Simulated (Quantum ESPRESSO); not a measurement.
Computed O K edges (Quantum ESPRESSO XSpectra, PBEsol (with +U on some cations), excited-electron core hole (neutral cell), supercells with 5.1 to 6.6 Å between holes, Lorentzian half width 0.4 eV up to 4 eV, rising linearly to 1.75 eV at 25 eV (folded afterwards from narrower runs), without spin-orbit coupling) of these absorbers are given in random order:
A. LiTiO2 (I4_1/amd): 1 Ti at 2.02 Å, 2 Li at 2.02 Å, 2 Ti at 2.02 to 2.10 Å and 1 Li at 2.11 Å (distorted octahedral, site symmetry 2mm)
B. SrMoO3 (Pm-3m): 2 Mo at 2.04 Å (linear, site symmetry 4/mmm)
C. IrO3 (Pm-3m): 2 Ir at 1.90 Å (linear, site symmetry 4/mmm)

Energy from 526.2 eV of photon energy (total-energy differences, less 8.9 eV, the free-atom term for the hole's spin); mean of 1 over the first 20 eV. In the free atom PBEsol prices this hole about 2 eV below PBE, which is itself good to a few eV.

| E (eV) | spectrum 1 | spectrum 2 | spectrum 3 |
| --- | --- | --- | --- |
| -2.0 | 0.05 | 0.09 | 0.05 |
| -1.5 | 0.05 | 0.11 | 0.06 |
| -1.0 | 0.06 | 0.17 | 0.07 |
| -0.5 | 0.07 | 0.33 | 0.09 |
| 0.0 | 0.08 | 0.68 | 0.11 |
| 0.5 | 0.10 | 0.88 | 0.16 |
| 1.0 | 0.14 | 0.92 | 0.27 |
| 1.5 | 0.22 | 0.91 | 0.61 |
| 2.0 | 0.50 | 0.92 | 0.96 |
| 2.5 | 0.92 | 0.97 | 0.81 |
| 3.0 | 1.19 | 0.93 | 0.65 |
| 3.5 | 1.18 | 0.83 | 0.78 |
| 4.0 | 0.90 | 0.95 | 1.13 |
| 4.5 | 1.00 | 0.98 | 1.64 |
| 5.0 | 1.16 | 1.00 | 2.14 |
| 5.5 | 1.09 | 1.05 | 2.24 |
| 6.0 | 1.12 | 1.02 | 2.15 |
| 6.5 | 1.08 | 0.87 | 1.80 |
| 7.0 | 0.89 | 0.68 | 1.37 |
| 7.5 | 0.96 | 0.62 | 1.02 |
| 8.0 | 1.16 | 0.71 | 0.79 |
| 8.5 | 1.29 | 0.84 | 0.71 |
| 9.0 | 1.41 | 0.88 | 0.79 |
| 9.5 | 1.55 | 0.85 | 0.89 |
| 10.0 | 1.64 | 0.95 | 0.99 |
| 10.5 | 1.67 | 1.16 | 1.05 |
| 11.0 | 1.74 | 1.31 | 1.13 |
| 11.5 | 1.79 | 1.36 | 1.21 |
| 12.0 | 1.74 | 1.44 | 1.26 |
| 12.5 | 1.55 | 1.59 | 1.20 |
| 13.0 | 1.35 | 1.72 | 1.06 |
| 13.5 | 1.23 | 1.75 | 0.90 |
| 14.0 | 1.15 | 1.61 | 0.76 |
| 14.5 | 1.04 | 1.42 | 0.65 |
| 15.0 | 0.90 | 1.26 | 0.58 |
| 15.5 | 0.77 | 1.15 | 0.56 |
| 16.0 | 0.68 | 1.03 | 0.58 |
| 16.5 | 0.60 | 0.90 | 0.65 |
| 17.0 | 0.55 | 0.77 | 0.73 |
| 17.5 | 0.52 | 0.67 | 0.80 |
| 18.0 | 0.51 | 0.61 | 0.85 |
| 18.5 | 0.51 | 0.59 | 0.88 |
| 19.0 | 0.50 | 0.59 | 0.86 |
| 19.5 | 0.49 | 0.61 | 0.82 |
| 20.0 | 0.47 | 0.65 | 0.75 |
| 20.5 | 0.45 | 0.68 | 0.69 |
| 21.0 | 0.43 | 0.71 | 0.63 |
| 21.5 | 0.41 | 0.72 | 0.57 |
| 22.0 | 0.40 | 0.74 | 0.53 |
| 22.5 | 0.40 | 0.77 | 0.51 |
| 23.0 | 0.40 | 0.79 | 0.49 |
| 23.5 | 0.40 | 0.81 | 0.48 |
| 24.0 | 0.41 | 0.82 | 0.49 |
| 24.5 | 0.43 | 0.81 | 0.50 |
| 25.0 | 0.45 | 0.76 | 0.53 |
| 25.5 | 0.48 | 0.70 | 0.56 |
| 26.0 | 0.51 | 0.62 | 0.60 |
| 26.5 | 0.54 | 0.55 | 0.63 |
| 27.0 | 0.56 | 0.50 | 0.67 |
| 27.5 | 0.59 | 0.47 | 0.70 |
| 28.0 | 0.62 | 0.44 | 0.74 |
| 28.5 | 0.66 | 0.42 | 0.78 |
| 29.0 | 0.71 | 0.42 | 0.82 |
| 29.5 | 0.77 | 0.42 | 0.85 |
| 30.0 | 0.85 | 0.43 | 0.88 |
| 30.5 | 0.93 | 0.45 | 0.91 |
| 31.0 | 1.00 | 0.48 | 0.93 |
| 31.5 | 1.06 | 0.52 | 0.94 |
| 32.0 | 1.11 | 0.56 | 0.94 |

Q: Which spectrum belongs to which crystal?

Spectrum 1 is A (rising edge 528.4 eV, maxima 0.8 eV (1.19) and 9.5 eV (1.79) above its zero). Spectrum 2 is C (rising edge 526.2 eV, maxima 2.5 eV (0.98), 5.6 eV (1.06) and 13.4 eV (1.76) above its zero). Spectrum 3 is B (rising edge 527.8 eV, maxima 0.3 eV (0.98), 3.6 eV (2.27) and 10.4 eV (1.26) above its zero). After the best relative shift (up to 4 eV allowed) the most alike pair, IrO3 (Pm-3m) and LiTiO2 (I4_1/amd), differs by 37 % r.m.s., the least alike, IrO3 (Pm-3m) and SrMoO3 (Pm-3m), by 49 %. Between 0 and 20 eV on the axis shown, these two part most near 5.4 eV, where SrMoO3 (Pm-3m) is higher by 1.2. The rising edges span 2.2 eV, lowest for IrO3 (Pm-3m).

 Lifetime broadening is put in by hand, and intensities beyond about 20 eV depend on it. An odd electron count makes a spin-paired run metallic (right for a metal, not for a magnetic or distorted insulator) in IrO3 (Pm-3m). No gap over 0.35 eV is found on the unit cell's mesh (right for a metal, a fault of the functional for a small-gap or correlated insulator) in LiTiO2 (I4_1/amd), SrMoO3 (Pm-3m) and IrO3 (Pm-3m). Some cells keep the holes under 6.5 Å apart, so shapes are probably not fully converged. The structures are entries of the Materials Project (computed), used as given.

Measured cost of this study's runs, whether or not they are used above, on shared hosts:

| program | run | level | formula | atoms | k-mesh | cutoff | core hole | hardware | runs | wall time |
| --- | --- | --- | --- | --- | --- | --- | --- | --- | --- | --- |
| Quantum ESPRESSO's pw.x | SCF | PBEsol | IrO3 | 4 | 7×7×7 | 50 Ry | – | 4 MPI ranks of Arm Neoverse V1 | 1 | 20 s |
| Quantum ESPRESSO's pw.x | SCF | PBEsol | IrO3 | 16 | 5×5×5 | 50 Ry | various | 4 MPI ranks of Arm Neoverse V1 | 2 | 84 s to 3 min each |
| Quantum ESPRESSO's ld1.x | pseudopotential | PBEsol | IrO3 | 16 | – | – | XCH | 1 thread of Arm Neoverse V1 | 1 | 0.66 s |
| Quantum ESPRESSO's xspectra.x | absorption spectrum | PBEsol | IrO3 | 16 | 6×6×6 | 50 Ry | XCH | 4 MPI ranks of Arm Neoverse V1 | 1 | 7.4 min |
| Quantum ESPRESSO's pw.x | SCF | PBEsol | SrMoO3 | 5 | 7×7×7 | 50 Ry | – | 4 MPI ranks of Intel Xeon Platinum 8259CL at 2.50GHz (Skylake/Cascade Lake) | 1 | 33 s |
| Quantum ESPRESSO's pw.x | SCF | PBEsol | SrMoO3 | 10 | 6×6×6 | 50 Ry | various | 4 MPI ranks of Intel Xeon Platinum 8259CL at 2.50GHz (Skylake/Cascade Lake) | 2 | 73 s to 1.7 min each |
| Quantum ESPRESSO's ld1.x | pseudopotential | PBEsol | SrMoO3 | 10 | – | – | XCH | 1 thread of Intel Xeon Platinum 8259CL at 2.50GHz (Skylake/Cascade Lake) | 1 | 0.86 s |
| Quantum ESPRESSO's xspectra.x | absorption spectrum | PBEsol | SrMoO3 | 10 | 7×7×7 | 50 Ry | XCH | 4 MPI ranks of Intel Xeon Platinum 8259CL at 2.50GHz (Skylake/Cascade Lake) | 1 | 8.1 min |
| Quantum ESPRESSO's pw.x | SCF | PBEsol+U | LiTiO2 | 8 | 9×9×9 | 52 Ry | – | 4 MPI ranks of Intel Xeon 6975P-C (Granite Rapids) | 1 | 2.4 min |
| Quantum ESPRESSO's pw.x | SCF | PBEsol+U | LiTiO2 | 16 | 5×5×5 | 52 Ry | various | 4 MPI ranks of Intel Xeon 6975P-C (Granite Rapids) | 3 | 1.7 to 2.3 min each |
| Quantum ESPRESSO's ld1.x | pseudopotential | PBEsol+U | LiTiO2 | 16 | – | – | XCH | 1 thread of Intel Xeon 6975P-C (Granite Rapids) | 1 | 0.92 s |
| Quantum ESPRESSO's xspectra.x | absorption spectrum | PBEsol+U | LiTiO2 | 16 | 6×6×5 | 52 Ry | XCH | 4 MPI ranks of Intel Xeon 6975P-C (Granite Rapids) | 1 | 5.6 min |

Each time is that of one step. Some steps read the files of earlier runs, which need not all be listed here.

[Hosts, paths, dates, database ids (printed as entryN), source tags and the programs' standing remarks are cut or masked in the printed files.]

[This study's Quantum ESPRESSO runs used version 7.5.]
